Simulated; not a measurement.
# Electron–phonon scattering in LaCuSb2 (P4/nmm), part 2 of 4

How good a conductor is LaCuSb2 (P4/nmm) when only phonons scatter, and how much computing does the answer need?

DFT PBEsol, scalar-relativistic, plane waves, PAW; PAW set soft_1.

So far. Step 2 (Relaxation): The largest force is now 0.0016 eV/Å and the largest stress component 0.023 GPa. Step 3 (Tight relaxation): The largest force is now 5.2e-4 eV/Å and the largest stress component 0.0023 GPa, small enough for phonons. The relaxed cell has a = 4.328, c = 10.265 Å (conventional setting).

**4. Resistivity: q 2×2×1, k 4×4×2, scattering 8×8×8**

The cheapest meshes give a first estimate and the cost of a run.

input.yaml reads:

```yaml
crystal:
  lattice:
    - [4.3276693585, 0.0, 0.0]
    - [0.0, 4.3276693585, 0.0]
    - [0.0, 0.0, 10.2645147738]
  atoms:
    - { symbol: La, position: [0.0, 0.5, 0.7464434104] }
    - { symbol: La, position: [0.5, 0.0, 0.2535565896] }
    - { symbol: Cu, position: [0.5, 0.5, 0.5] }
    - { symbol: Cu, position: [0.0, 0.0, 0.5] }
    - { symbol: Sb, position: [0.5, 0.5, 0.0] }
    - { symbol: Sb, position: [0.0, 0.0, 0.0] }
    - { symbol: Sb, position: [0.0, 0.5, 0.3522571585] }
    - { symbol: Sb, position: [0.5, 0.0, 0.6477428415] }
kpoints:
  mp_grid: { grid: [4, 4, 2] }
hamiltonian:
  xc: pbesol
  pseudopotentials: { kind: paw, paw: { folder: soft_1 }, xc_functional: pbe }
scf:
  occupations: { method: methfessel_paxton, width: 0.2 }
output:
  eigenvalues: true
phonons:
  method: dfpt
  qmesh: [2, 2, 1]
  temperatures: { t_max: 1000, t_step: 50 }
  qpath:
    path:
      - [[0.0, 0.0, 0.0], [0.0, 0.5, 0.0], [0.5, 0.5, 0.0], [0.0, 0.0, 0.0], [0.0, 0.0, 0.5], [0.0, 0.5, 0.5], [0.5, 0.5, 0.5], [0.0, 0.0, 0.5]]
      - [[0.0, 0.5, 0.0], [0.0, 0.5, 0.5]]
      - [[0.5, 0.5, 0.0], [0.5, 0.5, 0.5]]
    npoints: 10
  electrical_resistivity:
    mesh: [8, 8, 8]
    temperatures: [20.0, 50.0, 80.0, 100.0, 150.0, 200.0, 273.0, 300.0, 400.0, 500.0, 600.0, 800.0]
  superconductivity: { mesh: [8, 8, 8], eliashberg_equations: false }
  electron_occupations: "off"
```

Run with:

```sh
> dft run input.yaml --threads 8 --pin off --max-ram 20480MiB --backend cpu --events-out ev --progress --plain --runs-dir out
```

Numbers of over 12 decimals in the logs are rounded to 6 here.

Log:

```text
[...]
Crystal: 8 atoms, lattice volume = 192.241 Å³
Basis set: ecut = 420 eV, 3763 PW (Γ), exchange–correlation on 60×60×144 points (8 copies of the dense FFT grid, shifted against one another)
Bands: 72, of which v1, the nominal top of the filled ones, is band 60 counted from 1 (59 counted from 0)
Symmetry: 16 space group operations
k-points: 12 of 32
[...]
SCF iter   1: F=—  HF=-51157.207794 eV  |F-HF|=—  |Δ(HF+E_count)|=         —  Δρ=7.74e-1  dr2=1.47e3  ethr=3.10e-3  ⟨swp⟩=5.8  Hψ=6518  notcnv=0
[...]
SCF iter  21: F=-51139.284200 eV  HF=-51139.284200 eV  |F-HF|=0.00e0  |Δ(HF+E_count)|=  1.46e-11  S|Δr|=    0.00e0  Δρ=1.11e-8  dr2=7.36e-13  ethr=1.00e-12  ⟨swp⟩=12.8  Hψ=6020  notcnv=0
SCF 1 converged in 21 iterations: F = -51139.284200 eV  dr2 = 7.36e-13
[...]
phonons: the bands overlap, so this run is a metal and interpolates without the dipole-dipole term. If the crystal is really an insulator or semiconductor, its LO-TO splitting is missing
NSCF: frozen V_eff on 12 k-points
[...]
DFPT response loops at q = (0, 0, 0) (fractional): preconditioner auto → Kerker (q_TF=auto, 2.522 Å⁻¹) (partly filled bands, converged f_vac=0.000); β = 1.00, the filter's whole step (`scf.mixing.beta` (0.50) is not read by the response loops under this deck's `scf.mixing.preconditioner`; to damp them name `kerker` or `kerker_dos`, under which they read `scf.mixing.beta`, and type it under 1.00, their step now; both keys bind the ground state too); Anderson in place of MSR1; while a model of the screening serves, it and β = 1 on shorter waves in the place of filter and β
[...]
Bands: 84, of which v1, the nominal top of the filled ones, is band 60 counted from 1 (59 counted from 0)
SCF iter   1: F=—  HF=-51157.207794 eV  |F-HF|=—  |Δ(HF+E_count)|=         —  Δρ=7.74e-1  dr2=1.47e3  ethr=3.10e-3  ⟨swp⟩=5.8  Hψ=3682  notcnv=0
[...]
SCF iter  21: F=-51139.284200 eV  HF=-51139.284200 eV  |F-HF|=7.28e-12  |Δ(HF+E_count)|=  1.46e-11  S|Δr|=    0.00e0  Δρ=1.12e-8  dr2=7.26e-13  ethr=1.00e-12  ⟨swp⟩=3.0  Hψ=2265  notcnv=0
SCF 2 converged in 21 iterations: F = -51139.284200 eV  dr2 = 7.26e-13
[...]
SCF converged after 21 iterations
Stability not checked: this state was not tested for a lower state beside it, because cold or Methfessel-Paxton smearing, or corrected tetrahedra, fill the levels in a way that the test cannot read (fill_not_monotonic; see scf.lower_state_search)
Free energy (F): -51139.284200 eV
[...]
Internal energy: -51139.288842 eV  (E = F + TS)
E sigma→0 (E₀):  -51139.285361 eV
Entropy (-TS):   0.004642 eV (0.580 meV/atom)
Fermi energy:    12.662648 eV
[...]
--- Band table (eV; the first three rows and the last of 12) ---
  k-point 0: bands = [... 56 lower, 11.3661, 12.2819, 12.3281, 13.0118, 13.0118, 13.9032, 14.5638, 14.6157, ... 20 higher]
  k-point 1: bands = [... 56 lower, 11.5108, 11.9178, 12.4617, 13.0589, 13.0589, 13.4332, 14.4012, 14.5623, ... 20 higher]
  k-point 2: bands = [... 56 lower, 11.1230, 12.0083, 12.1898, 12.6823, 13.6318, 13.8651, 13.9110, 13.9265, ... 20 higher]
  k-point 11: bands = [... 56 lower, 10.5454, 10.5454, 11.0217, 11.0217, 14.2986, 14.2986, 14.5587, 14.5587, ... 20 higher]
--- Phonons (Γ-DFPT): 8 representative perturbations + reference (Σ response iterations 57) ---
  ASR residual: 4.115e-6 → 0.000e0 eV/Å²; symmetrization residual: 2.048e-7 eV/Å²
  ASR residual per site (eV/Å²): 4.12e-6 4.12e-6 8.59e-7 8.59e-7 9.33e-7 9.33e-7 2.62e-6 2.62e-6
  Γ frequencies (cm⁻¹): 0.00 0.00 0.00 37.33 37.33 63.67 63.67 82.11 100.44 100.44 108.41 118.35 122.20 122.20 124.71 124.71 131.75 135.70 140.01 159.61 159.61 166.59 178.38 178.38
--- Phonons (arbitrary-q DFPT): 3 irreducible q on the 2×2×1 mesh ---
  q = [0.0000, 0.0000, 0.0000] (star 1, of the zone-centre solve; hermiticity 5.44e-8, symmetrization 5.41e-12): -0.00 -0.00 0.00 37.33 37.33 63.67 63.67 82.11 100.44 100.44 108.41 118.35 122.20 122.20 124.71 124.71 131.75 135.70 140.01 159.61 159.61 166.59 178.38 178.38
  q = [0.0000, -0.5000, 0.0000] (star 2, 12 solved perturbations in 216 linear systems a pass and spin channel, the states on 18 of 32 k-point pairs; hermiticity 4.97e-8, symmetrization 6.13e-13): 51.39 51.39 73.42 73.42 84.70 84.70 103.24 103.24 111.80 111.80 116.38 116.38 124.65 124.65 134.68 134.68 141.40 141.40 156.17 156.17 167.32 167.32 173.55 173.55
[...]
sum rule: each row above includes the acoustic sum rule's correction from the zone centre's row sums; it moved no ω² by more than (0.09 cm⁻¹)²
  mesh force constants: q→R imaginary residual 9.14e-18; ASR residual 4.115e-6 → 0.000e0 eV/Å²; symmetrization residual 3.553e-15 eV/Å²
  interpolated dispersion: 93 rows × 24 modes
  density of states and harmonic sums: on the 14×14×6 q-mesh, interpolated from the force constants of a 2×2×1 supercell (no non-analytic term)
  largest difference from the sums on the solved wave vectors: F 1.74e-1 eV, S 2.39e-4 and C_V 6.44e-5 eV/K
  zero-point energy: 0.172586 eV/cell   skipped modes (ω ≤ 0): 3   left out of the sums: 1.06e-4 of the cell's modes: C_V's classical limit lies that fraction below 3 k_B per atom; for a crystal, a wire or a layer, F and S can be off by more, and a phonons.interpolated_qmesh denser along its periods is the remedy for the sampling
--- Electrical resistivity: potentials and phonons of a 2×2×1 supercell ---
  scattering by harmonic phonons alone, with no dipole-dipole term; scattering by other electrons, impurities, surfaces and spin disorder is left out, and so is spin–orbit coupling
  the resistivity is that of a variational response, whose dependence on the energy is improved iteratively
  at the Fermi level of each mesh (of a tensor a third of its trace):
           mesh   spin    states/(eV spin)  plasma energy (eV)         λ      λ_tr    ħω_log (meV)
          8×8×8                     0.8766              3.6180    0.1995    0.2515          10.898
          4×4×4                     0.9591              2.7360    0.2297    0.2604           9.886
  resistivity on the deck's mesh, µΩ·cm:
     T (K)       trace/3  mesh converged            xx            yy            zz    lowest order   relaxation time
     20.00     4.6151e-1              no     7.0096e-2     7.0096e-2      1.2443e0       6.8018e-1         4.5549e-1
     50.00      5.0035e0              no      1.0976e0      1.0976e0      1.2815e1        5.7402e0          4.9068e0
     80.00      1.1823e1              no      2.9404e0      2.9404e0      2.9588e1        1.2637e1          1.1541e1
    100.00      1.6431e1              no      4.2133e0      4.2133e0      4.0867e1        1.7272e1          1.6018e1
    150.00      2.7485e1              no      7.2520e0      7.2520e0      6.7951e1        2.8525e1          2.6768e1
    200.00      3.8064e1              no      1.0152e1      1.0152e1      9.3888e1        3.9426e1          3.7058e1
    273.00      5.3029e1              no      1.4269e1      1.4269e1      1.3055e2        5.4994e1          5.1605e1
    300.00      5.8461e1              no      1.5770e1      1.5770e1      1.4384e2        6.0685e1          5.6881e1
    400.00      7.8207e1              no      2.1250e1      2.1250e1      1.9212e2        8.1536e1          7.6038e1
    500.00      9.7391e1              no      2.6624e1      2.6624e1      2.3893e2        1.0199e2          9.4625e1
    600.00      1.1599e2              no      3.1916e1      3.1916e1      2.8414e2        1.2195e2          1.1265e2
    800.00      1.5127e2              no      4.2357e1      4.2357e1      3.6908e2        1.5998e2          1.4677e2
  mean free path at 20 K (of a tensor a third of its trace): 4356 nm by what each carries, 2646 by the Fermi surface alone
  Hall coefficient in a weak field at 20 K (a third of the trace): 2.638e-10 m³/C (how far it moves between the two finest meshes is not known); by each state's relaxation time: 3.672e-10 m³/C; by a constant relaxation time: -1.944e-10 m³/C
[...]
the resistivity times a path that all electrons share, by the Fermi surface of the deck's mesh alone (a third of the trace): 5.839e-15 Ω·m²
  not converged in the mesh (λ; λ_tr; the resistivity at 20 K by 74.34 %; the resistivity at 50 K by 62.21 %; the resistivity at 80 K by 69.05 %; the resistivity at 100 K by 70.50 %; the resistivity at 150 K by 71.13 %; the resistivity at 200 K by 70.56 %; the resistivity at 273 K by 69.29 %; the resistivity at 300 K by 68.76 %; the resistivity at 400 K by 66.63 %; the resistivity at 500 K by 64.35 %; the resistivity [...]
  vibrations of 4 cells: unjudged by the run; compare a larger repeat
  the changes of the potential over all sites missed a rigid shift's by 0.00 % (the site terms' by 0.02 %)
  between the force constants' wavevectors the phonons are obtained by Fourier interpolation alone: phonons.electron_occupations is off
--- Superconductivity: potentials and phonons of a 2×2×1 supercell ---
  pairing by harmonic phonons, in the closed forms alone; spin fluctuations are left out, and so is spin–orbit coupling
           mesh         λ    ħω_log (meV)  μ* declared at (meV)
          8×8×8    0.1995          10.898               13.162
          4×4×4    0.2297           9.886               12.381
  λ by the species' shares of the modes' patterns: La 0.0519, Cu 0.0408, Sb 0.1068
  transition temperature on the deck's mesh (K), isotropic and anisotropic, restricted to the Fermi surface (FSR) and over the full bandwidth (FBW), and the last with the density of states resolved in a narrower window:
        μ*   McMillan   Allen–Dynes      iso. FSR      iso. FBW    aniso. FSR    aniso. FBW  narrow window
      0.08      0.001         0.001             -             -             -             -              -
      0.10      0.000         0.000             -             -             -             -              -
      0.12      0.000         0.000             -             -             -             -              -
      0.13      0.000         0.000             -             -             -             -              -
      0.14      0.000         0.000             -             -             -             -              -
      0.16      0.000         0.000             -             -             -             -              -
      0.20          -             -             -             -             -             -              -
  not judged without the Eliashberg equations: between neighbouring meshes, the two finest first, λ moves by 15.17 %
  vibrations of 4 cells: unjudged by the run; compare a larger repeat
[...]
```

Elapsed: 4 min, on 8 threads of AMD EPYC 7B13 (Zen 3), shared host; peak memory 4.7 GiB; 27 min of CPU time.

Reading the cycles: dr2 is the Hartree energy of the density residual (eV), the measure of convergence; HF is the Harris–Foulkes estimate of the energy, which meets the free energy F at convergence.

This step gave:

- zero point energy: 0.1726 eV/cell
- share of imaginary modes in the plain interpolation between solved wavevectors: 0
- highest frequency, solved or plainly interpolated: 183.2 cm⁻¹
- Debye temperature (second moment): 228 K
- resistivity at 300 K: 58.46 μΩ cm, mean of the axes
- coupling constant λ: 0.1995
- density of states at the Fermi level: 0.8766 states/eV a spin and cell
- log mean phonon energy ħω_log: 10.9 meV
- transport coupling constant λ_tr: 0.2671, 0.2671, 0.2204 (xx, yy, zz)
- Drude plasma energy: 4.33, 4.33, 1.334 eV (xx, yy, zz)
- resistivity times mean free path: 24.25, 24.25, 126.7 × 10⁻¹⁶ Ω m² (xx, yy, zz)
- second-moment phonon energy ħω₂: 13.16 meV

The Eliashberg function α²F has structure finer than the step of the table below, so its rows give means over 1 meV, whole bins alone (the curve runs from 0.089 to 22.6 meV). Peaks (meV: height): α²F 6.1: 0.0598, 13.2: 0.169, 15.7: 0.216, 17.8: 0.356, 20.3: 0.0927, 21.9: 0.0729; α²F tr 13.2: 0.250, 15.7: 0.415, 17.8: 0.688.

Table of Eliashberg function α²F by phonon energy; means over each step:

| phonon energy (meV) | α²F | α²F tr |
| --- | --- | --- |
| 1 | 5.2e-5 | 3.4e-5 |
| 2 | 5.5e-4 | 4.7e-4 |
| 3 | 0.00237 | 0.00198 |
| 4 | 0.0128 | 0.0126 |
| 5 | 0.0467 | 0.0479 |
| 6 | 0.0543 | 0.0521 |
| 7 | 0.0237 | 0.0178 |
| 8 | 0.0195 | 0.0158 |
| 9 | 0.0415 | 0.0390 |
| 10 | 0.0428 | 0.0453 |
| 11 | 0.0346 | 0.0416 |
| 12 | 0.0440 | 0.0604 |
| 13 | 0.129 | 0.182 |
| 14 | 0.0891 | 0.124 |
| 15 | 0.116 | 0.158 |
| 16 | 0.154 | 0.254 |
| 17 | 0.113 | 0.155 |
| 18 | 0.162 | 0.303 |
| 19 | 0.0140 | 0.0191 |
| 20 | 0.0453 | 0.0389 |
| 21 | 0.0323 | 0.0325 |
| 22 | 0.0387 | 0.0331 |

By its own test the run is not converged in the mesh. λ = 0.200 and 58.5 μΩ cm at 300 K. The run's own test puts 69 % between its two finest meshes on the component of the resistivity at 300 K that moves most, so it is not converged. By the run's own test λ moves by 15 % between its two finest scattering meshes.

(Part 2 of 4 ends here.)

[Logs are printed without paths, hosts, clocks, repeated set-up lines and the standing remarks that a program may print on its own settings, such as how far it seeks lower states.]

[Hosts, paths, dates, database ids (printed as entryN), source tags and the programs' standing remarks are cut or masked in the printed files.]
